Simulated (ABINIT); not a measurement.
**CsI (Pm-3m): G0W0 in ABINIT against the wavefunction cutoff in GW**

Aim: move the wavefunction cutoff in GW of a G0W0 run on CsI (Pm-3m) over a wide range.

Calculated with ABINIT 10.8.3; PBE and many-body steps on it, plane waves.

### 1. Starting point

Symmetry: Pm-3m, No. 221, cubic system. The conventional cell has a = 4.567 Å, b = 4.567 Å, c = 4.567 Å, α = 90.00°, β = 90.00°, γ = 90.00°. Cs has 8 I at 3.95 Å nearest. I has 8 Cs at 3.95 Å nearest. Farther neighbours and most contacts between anions are not listed.

The cell and positions come from the Crystallography Open Database and are kept as given unless a step says otherwise. Spin-orbit coupling is left out unless a step names it.

### 2. Screening, 4×4×4 mesh, 118 bands, screening to 130.6 eV

This step: ABINIT 10.8.3; RPA screening on PBE, plane waves, norm-conserving pseudopotentials.

The RPA dielectric matrix is built and inverted for each q.

run.abi

```
acell 3*1.0 Angstrom
rprim 
  4.566700000000 0.000000000000 0.000000000000
  0.000000000000 4.566700000000 0.000000000000
  0.000000000000 0.000000000000 4.566700000000
ntypat 2
znucl 55 53
natom 2
typat 1 2
xred 
  0.000000000000 0.000000000000 0.000000000000
  0.500000000000 0.500000000000 0.500000000000
pp_dirpath "pseudos"
pseudos "Cs.upf, I.upf"
ecut 31
ngkpt 4 4 4
nshiftk 1
shiftk 0 0 0
kptopt 1
chksymbreak 0
istwfk *1
occopt 1
irdwfk 1
optdriver 3
nband 118
ecuteps 4.8
inclvkb 2
awtr 1
symchi 1
ecutwfn 9.3
indata_prefix "in"
outdata_prefix "out"
tmpdata_prefix "tmp"
```

Launch:

```console
$ OMP_NUM_THREADS=1 mpirun -n 4 abinit run.abi > log
```

Log:

```text
.Version 10.8.3 of ABINIT. v10.8.2 released Aug 2026.

 Symmetries : space group Pm -3 m (#221); Bravais cP (primitive cubic)
[... echo of the input left out ...]
== DATASET  1 ==================================================================
-   mpi_nproc: 4, omp_nthreads: 1 (-1 if OMP is not activated)

--- !DatasetInfo
iteration_state: {dtset: 1, }
dimensions: {natom: 2, nkpt: 10, mband: 118, nsppol: 1, nspinor: 1, nspden: 1, mpw: 912, }
cutoff_energies: {ecut:   9.3, pawecutdg:  -1.0, }
electrons: {nelect:   1.60000000E+01, charge:   0.00000000E+00, occopt:   1.00000000E+00, tsmear:   1.00000000E-02, }

 SCREENING: Calculation of the susceptibility and dielectric matrices

 Based on a program developped by R.W. Godby, V. Olevano, G. Onida, and L. Reining.
 Incorporated in ABINIT by V. Olevano, G.-M. Rignanese, and M. Torrent.
.Using double precision arithmetic ; gwpc =  8

[... cell and pseudopotentials left out ...]
--------------------------------------------------------------------------------

 ==== K-mesh for the wavefunctions ====
 Number of points in the irreducible wedge :    10
[... list of points left out ...]
 Together with 48 symmetry operations and time-reversal symmetry
 yields    64 points in the full Brillouin Zone.

 ==== Q-mesh for the screening function ====
 Number of points in the irreducible wedge :    10
[... list of points left out ...]
 Together with 48 symmetry operations and time-reversal symmetry
 yields    64 points in the full Brillouin Zone.

 setmesh: FFT mesh size selected  =    24x   24x   24
          total number of points  =        13824

 vcoul_init : cutoff-mode = AUXILIARY_FUNCTION
 q-points for optical limit:   1
     1)      0.000010    0.000020    0.000030

- screening: taking advantage of time-reversal symmetry
- Maximum band index for partially occupied states nbvw = 8
- Remaining bands to be divided among processors   nbcw = 110
- Number of bands treated by each node ~27

 Number of electrons calculated from density =   15.9957; Expected =   16.0000
 average of density, n =  0.024888
 r_s =    2.1247
 omega_plasma =   15.2179 [eV]

 calculating chi0 at frequencies [eV] :
  1    0.000000E+00    0.000000E+00
  2    0.000000E+00    1.521790E+01

--------------------------------------------------------------------------------
  q-point number  1        q = ( 0.000000, 0.000000, 0.000000) [r.l.u.]
--------------------------------------------------------------------------------
[... chi0 elements left out ...]
 For q-point:  0.000010 0.000020 0.000030
  dielectric constant =   3.1276
  dielectric constant without local fields =   3.8087

  Average fulfillment of the sum rule on Im[epsilon] for q-point    1 :     89.59  [%]
[... wings left out ...]
  q-point number  2        q = ( 0.250000, 0.000000, 0.000000) [r.l.u.]
--------------------------------------------------------------------------------
[... chi0 elements left out ...]
  Average fulfillment of the sum rule on Im[epsilon] for q-point    2 :    102.47  [%]

 [... 8 further q-points ...]
```

Elapsed: 28 s, on 4 MPI ranks of Intel Xeon Platinum 8488C (Sapphire Rapids), shared host; peak memory 0.65 GiB; 1.8 min of CPU time.

Numbers from this step:

* ε∞ with local fields, on this mesh, along the program's q direction: 3.128
* the same without local fields: 3.809
* plasma frequency: 15.22 eV
* plane waves in the screening matrix: 341

Local fields lower ε∞ by 18 %.

### 3. 9.3 Ha

This step: G0W0 on PBE, plane waves, norm-conserving pseudopotentials.

run.abi: that of step 2 with these lines changed.

```diff
@@ -23,8 +23,17 @@
 irdwfk 1
-optdriver 3
+optdriver 4
 nband 118
+gwcalctyp 0
+ecutsigx 9.3
+symsigma 1
+nkptgw 2
+kptgw 
+  0.5000000000 0.5000000000 0.0000000000
+  0.0000000000 0.0000000000 0.0000000000
+bdgw 
+  6 10
+  6 11
 ecuteps 4.8
-inclvkb 2
-awtr 1
-symchi 1
+irdscr 1
+ppmodel 1
 ecutwfn 9.3
```

Log:

```text
.Version 10.8.3 of ABINIT. v10.8.2 released Aug 2026.

 Symmetries : space group Pm -3 m (#221); Bravais cP (primitive cubic)
[... echo of the input left out ...]
== DATASET  1 ==================================================================
-   mpi_nproc: 4, omp_nthreads: 1 (-1 if OMP is not activated)

--- !DatasetInfo
iteration_state: {dtset: 1, }
dimensions: {natom: 2, nkpt: 10, mband: 118, nsppol: 1, nspinor: 1, nspden: 1, mpw: 912, }
cutoff_energies: {ecut:   9.3, pawecutdg:  -1.0, }
electrons: {nelect:   1.60000000E+01, charge:   0.00000000E+00, occopt:   1.00000000E+00, tsmear:   1.00000000E-02, }

 SIGMA: Calculation of the GW corrections

 Based on a program developped by R.W. Godby, V. Olevano, G. Onida, and L. Reining.
 Incorporated in ABINIT by V. Olevano, G.-M. Rignanese, and M. Torrent.
.Using double precision arithmetic ; gwpc =  8

[... cell and pseudopotentials left out ...]
--------------------------------------------------------------------------------

 ==== K-mesh for the wavefunctions ====
 Number of points in the irreducible wedge :    10
[... list of points left out ...]
 Together with 48 symmetry operations and time-reversal symmetry
 yields    64 points in the full Brillouin Zone.

 ==== Q-mesh for screening function ====
 Number of points in the irreducible wedge :    10
[... list of points left out ...]
 Together with 48 symmetry operations and time-reversal symmetry
 yields    64 points in the full Brillouin Zone.

 vcoul_init : cutoff-mode = AUXILIARY_FUNCTION
 q-points for optical limit:   1
     1)      0.000010    0.000020    0.000030
 setmesh: FFT mesh size selected  =    24x   24x   24
          total number of points  =        13824

 Number of electrons calculated from density =   15.9957; Expected =   16.0000
 average of density, n =  0.024888
 r_s =    2.1247
 omega_plasma =   15.2179 [eV]

 === KS Band Gaps ===
  >>>> For spin  1
   Minimum direct gap =   3.9685 [eV], located at k-point      :   0.0000  0.0000  0.0000
   Fundamental gap    =   3.8826 [eV], Top of valence bands at :   0.5000  0.5000  0.0000
                                       Bottom of conduction at :   0.0000  0.0000  0.0000
 SIGMA fundamental parameters:
 PLASMON POLE MODEL  1
 number of plane-waves for SigmaX                  895
 number of plane-waves for SigmaC and W            341
 number of plane-waves for wavefunctions           895
 number of bands                                   118
 number of independent spin polarizations            1
 number of spinorial components                      1
 number of k-points in IBZ                          10
 number of q-points in IBZ                          10
 number of symmetry operations                      48
 number of k-points in BZ                           64
 number of q-points in BZ                           64
 number of frequencies for dSigma/dE                 9
 frequency step for dSigma/dE [eV]                0.25
 number of omega for Sigma on real axis              0
 max omega for Sigma on real axis  [eV]           0.00
 zcut for avoiding poles [eV]                     0.10

 EPSILON^-1 parameters (SCR file):
 dimension of the eps^-1 matrix on file            341
 dimension of the eps^-1 matrix used               341
 number of plane-waves for wavefunctions           895
 number of bands                                   118
 number of q-points in IBZ                          10
 number of frequencies                               2
 number of real frequencies                          1
 number of imag frequencies                          1

 matrix elements of self-energy operator (all in [eV])

 Perturbative Calculation

--- !SelfEnergy_ee
iteration_state: {dtset: 1, }
kpoint     : [   0.500,    0.500,    0.000, ]
spin       : 1
KS_gap     :    4.255
QP_gap     :    5.990
Delta_QP_KS:    1.735
data: !SigmaeeData |
     Band     E0 <VxcDFT>   SigX SigC(E0)      Z dSigC/dE  Sig(E)    E-E0       E
        6   0.521 -10.688 -14.009   1.664   0.798  -0.253 -12.010  -1.322  -0.802
        7   0.521 -10.688 -14.009   1.664   0.798  -0.253 -12.010  -1.322  -0.802
        8   1.377 -11.175 -14.172   1.511   0.802  -0.247 -12.367  -1.192   0.184
        9   5.632  -6.868  -3.181  -3.043   0.842  -0.188  -6.325   0.543   6.175
       10   6.310  -7.488  -3.619  -3.059   0.839  -0.191  -6.808   0.680   6.990

--- !SelfEnergy_ee
iteration_state: {dtset: 1, }
kpoint     : [   0.000,    0.000,    0.000, ]
spin       : 1
KS_gap     :    3.968
QP_gap     :    5.690
Delta_QP_KS:    1.721
data: !SigmaeeData |
     Band     E0 <VxcDFT>   SigX SigC(E0)      Z dSigC/dE  Sig(E)    E-E0       E
        6   1.291 -11.160 -14.180   1.518   0.802  -0.247 -12.365  -1.205   0.086
        7   1.291 -11.160 -14.180   1.518   0.802  -0.247 -12.365  -1.205   0.086
        8   1.291 -11.160 -14.180   1.518   0.802  -0.247 -12.365  -1.205   0.086
        9   5.259  -6.857  -3.161  -3.086   0.845  -0.183  -6.341   0.516   5.775
       10   5.570  -6.924  -3.253  -2.998   0.841  -0.190  -6.358   0.566   6.136
       11   5.570  -6.924  -3.253  -2.998   0.841  -0.190  -6.358   0.566   6.136

== END DATASET(S) ==============================================================
================================================================================

 -outvars: echo values of variables after computation  --------
           etotal      0.0000000000E+00
            nband         118
             nkpt          10
          spgroup         221
 [... the other variables as echoed above ...]

 Calculation completed.
```

The job ended after 22 s (4 MPI ranks; peak memory 0.87 GiB).

Numbers from this step:

| Item | Value |
| --- | --- |
| G0W0 gap on the points computed | 5.591 eV |
| starting gap on the mesh | 3.883 eV |
| k of the valence top | 0.5, 0.5, 0 |
| k of the conduction bottom | 0, 0, 0 |
| Z at the valence top | 0.802 |
| Z at the conduction bottom | 0.845 |
| least direct G0W0 gap on the computed points | 5.689 eV |

### 4. Screening, 4×4×4 mesh, 118 bands, screening to 130.6 eV

This step: RPA screening on PBE, plane waves, norm-conserving pseudopotentials.

run.abi: that of step 3 with these lines changed.

```diff
@@ -23,18 +23,9 @@
 irdwfk 1
-optdriver 4
+optdriver 3
 nband 118
-gwcalctyp 0
-ecutsigx 9.3
-symsigma 1
-nkptgw 2
-kptgw 
-  0.5000000000 0.5000000000 0.0000000000
-  0.0000000000 0.0000000000 0.0000000000
-bdgw 
-  6 10
-  6 11
 ecuteps 4.8
-irdscr 1
-ppmodel 1
-ecutwfn 9.3
+inclvkb 2
+awtr 1
+symchi 1
+ecutwfn 15.5
 indata_prefix "in"
```

Log:

```text
.Version 10.8.3 of ABINIT. v10.8.2 released Aug 2026.

 Symmetries : space group Pm -3 m (#221); Bravais cP (primitive cubic)
[... echo of the input left out ...]
== DATASET  1 ==================================================================
-   mpi_nproc: 4, omp_nthreads: 1 (-1 if OMP is not activated)

--- !DatasetInfo
iteration_state: {dtset: 1, }
dimensions: {natom: 2, nkpt: 10, mband: 118, nsppol: 1, nspinor: 1, nspden: 1, mpw: 1888, }
cutoff_energies: {ecut:  15.5, pawecutdg:  -1.0, }
electrons: {nelect:   1.60000000E+01, charge:   0.00000000E+00, occopt:   1.00000000E+00, tsmear:   1.00000000E-02, }

 SCREENING: Calculation of the susceptibility and dielectric matrices

 Based on a program developped by R.W. Godby, V. Olevano, G. Onida, and L. Reining.
 Incorporated in ABINIT by V. Olevano, G.-M. Rignanese, and M. Torrent.
.Using double precision arithmetic ; gwpc =  8

[... cell and pseudopotentials left out ...]
--------------------------------------------------------------------------------

 ==== K-mesh for the wavefunctions ====
 Number of points in the irreducible wedge :    10
[... list of points left out ...]
 Together with 48 symmetry operations and time-reversal symmetry
 yields    64 points in the full Brillouin Zone.

 ==== Q-mesh for the screening function ====
 Number of points in the irreducible wedge :    10
[... list of points left out ...]
 Together with 48 symmetry operations and time-reversal symmetry
 yields    64 points in the full Brillouin Zone.

 setmesh: FFT mesh size selected  =    24x   24x   24
          total number of points  =        13824

 vcoul_init : cutoff-mode = AUXILIARY_FUNCTION
 q-points for optical limit:   1
     1)      0.000010    0.000020    0.000030

- screening: taking advantage of time-reversal symmetry
- Maximum band index for partially occupied states nbvw = 8
- Remaining bands to be divided among processors   nbcw = 110
- Number of bands treated by each node ~27

 Number of electrons calculated from density =   15.9999; Expected =   16.0000
 average of density, n =  0.024895
 r_s =    2.1245
 omega_plasma =   15.2199 [eV]

 calculating chi0 at frequencies [eV] :
  1    0.000000E+00    0.000000E+00
  2    0.000000E+00    1.521990E+01

--------------------------------------------------------------------------------
  q-point number  1        q = ( 0.000000, 0.000000, 0.000000) [r.l.u.]
--------------------------------------------------------------------------------
[... chi0 elements left out ...]
 For q-point:  0.000010 0.000020 0.000030
  dielectric constant =   3.1232
  dielectric constant without local fields =   3.8025

  Average fulfillment of the sum rule on Im[epsilon] for q-point    1 :     89.67  [%]
[... wings left out ...]
  q-point number  2        q = ( 0.250000, 0.000000, 0.000000) [r.l.u.]
--------------------------------------------------------------------------------
[... chi0 elements left out ...]
  Average fulfillment of the sum rule on Im[epsilon] for q-point    2 :    102.52  [%]

 [... 8 further q-points ...]
```

The job ended after 27 s (4 MPI ranks; peak memory 0.7 GiB; 1.8 min of CPU time).

This step gave:

- ε∞ with local fields, on this mesh, along the program's q direction: 3.123
- the same without local fields: 3.803
- plasma frequency: 15.22 eV
- plane waves in the screening matrix: 341

### 5. 15.5 Ha

The self-energy is evaluated for the states that the input lists, and the levels follow from it, in one-shot runs by the linearised quasiparticle equation.

This step: G0W0 on PBE, plane waves, norm-conserving pseudopotentials.

run.abi: that of step 4 with these lines changed.

```diff
@@ -23,8 +23,17 @@
 irdwfk 1
-optdriver 3
+optdriver 4
 nband 118
+gwcalctyp 0
+ecutsigx 15.5
+symsigma 1
+nkptgw 2
+kptgw 
+  0.5000000000 0.5000000000 0.0000000000
+  0.0000000000 0.0000000000 0.0000000000
+bdgw 
+  6 10
+  6 11
 ecuteps 4.8
-inclvkb 2
-awtr 1
-symchi 1
+irdscr 1
+ppmodel 1
 ecutwfn 15.5
```

Log:

```text
.Version 10.8.3 of ABINIT. v10.8.2 released Aug 2026.

 Symmetries : space group Pm -3 m (#221); Bravais cP (primitive cubic)
[... echo of the input left out ...]
== DATASET  1 ==================================================================
-   mpi_nproc: 4, omp_nthreads: 1 (-1 if OMP is not activated)

--- !DatasetInfo
iteration_state: {dtset: 1, }
dimensions: {natom: 2, nkpt: 10, mband: 118, nsppol: 1, nspinor: 1, nspden: 1, mpw: 1888, }
cutoff_energies: {ecut:  15.5, pawecutdg:  -1.0, }
electrons: {nelect:   1.60000000E+01, charge:   0.00000000E+00, occopt:   1.00000000E+00, tsmear:   1.00000000E-02, }

 SIGMA: Calculation of the GW corrections

 Based on a program developped by R.W. Godby, V. Olevano, G. Onida, and L. Reining.
 Incorporated in ABINIT by V. Olevano, G.-M. Rignanese, and M. Torrent.
.Using double precision arithmetic ; gwpc =  8

[... cell and pseudopotentials left out ...]
--------------------------------------------------------------------------------

 ==== K-mesh for the wavefunctions ====
 Number of points in the irreducible wedge :    10
[... list of points left out ...]
 Together with 48 symmetry operations and time-reversal symmetry
 yields    64 points in the full Brillouin Zone.

 ==== Q-mesh for screening function ====
 Number of points in the irreducible wedge :    10
[... list of points left out ...]
 Together with 48 symmetry operations and time-reversal symmetry
 yields    64 points in the full Brillouin Zone.

 vcoul_init : cutoff-mode = AUXILIARY_FUNCTION
 q-points for optical limit:   1
     1)      0.000010    0.000020    0.000030
 setmesh: FFT mesh size selected  =    32x   32x   32
          total number of points  =        32768

 Number of electrons calculated from density =   15.9999; Expected =   16.0000
[...]
number of omega for Sigma on real axis              0
 max omega for Sigma on real axis  [eV]           0.00
 zcut for avoiding poles [eV]                     0.10

 EPSILON^-1 parameters (SCR file):
 dimension of the eps^-1 matrix on file            341
 dimension of the eps^-1 matrix used               341
 number of plane-waves for wavefunctions          1863
 number of bands                                   118
 number of q-points in IBZ                          10
 number of frequencies                               2
 number of real frequencies                          1
 number of imag frequencies                          1

 matrix elements of self-energy operator (all in [eV])

 Perturbative Calculation

--- !SelfEnergy_ee
iteration_state: {dtset: 1, }
kpoint     : [   0.500,    0.500,    0.000, ]
spin       : 1
KS_gap     :    4.255
QP_gap     :    5.995
Delta_QP_KS:    1.740
data: !SigmaeeData |
     Band     E0 <VxcDFT>   SigX SigC(E0)      Z dSigC/dE  Sig(E)    E-E0       E
        6   0.521 -10.693 -14.015   1.665   0.798  -0.254 -12.015  -1.322  -0.801
        7   0.521 -10.693 -14.015   1.665   0.798  -0.254 -12.015  -1.322  -0.801
        8   1.377 -11.175 -14.174   1.511   0.802  -0.247 -12.369  -1.194   0.183
[...]
--- !SelfEnergy_ee
iteration_state: {dtset: 1, }
kpoint     : [   0.000,    0.000,    0.000, ]
spin       : 1
KS_gap     :    3.968
QP_gap     :    5.694
Delta_QP_KS:    1.725
data: !SigmaeeData |
     Band     E0 <VxcDFT>   SigX SigC(E0)      Z dSigC/dE  Sig(E)    E-E0       E
[...]
10   5.570  -6.929  -3.251  -2.998   0.841  -0.190  -6.358   0.571   6.141
       11   5.570  -6.929  -3.251  -2.998   0.841  -0.190  -6.358   0.571   6.141

== END DATASET(S) ==============================================================
================================================================================

 -outvars: echo values of variables after computation  --------
           etotal      0.0000000000E+00
            nband         118
             nkpt          10
          spgroup         221
 [... the other variables as echoed above ...]

 Calculation completed.
```

Run time: 22 s. Hardware: 4 MPI ranks; peak memory 0.9 GiB.

Numbers from this step:

* G0W0 gap on the points computed: 5.596 eV
* starting gap on the mesh: 3.883 eV
* k of the valence top: 0.5, 0.5, 0
* k of the conduction bottom: 0, 0, 0
* Z at the valence top: 0.802
* Z at the conduction bottom: 0.845
* least direct G0W0 gap on the computed points: 5.694 eV

The gap on the mesh goes from 3.88 eV to 5.60 eV, a correction of +1.71 eV.

(Part 1 of 2 ends here.)

[Paths, hosts, dates, memory and timing lines, banners, echoed tables and standing remarks are left out of the program output.]

[Logs are printed without paths, hosts, clocks, repeated set-up lines and the standing remarks that a program may print on its own settings, such as how far it seeks lower states.]

[Runs of the session that timed out or met a known fault of the program may be left out.]

[Hosts, paths, dates, database ids (printed as entryN), source tags and the programs' standing remarks are cut or masked in the printed files.]

[G0W0 gaps are taken among the corrected bands and points alone; a level outside them can change the order at an edge.]

[Where the unnamed code stands beside ABINIT at settings called matched, ABINIT's density can come from a denser mesh and the files from another edition; pairs whose starting gaps differed by over 0.03 eV were left out, so agreement reads better than it is.]
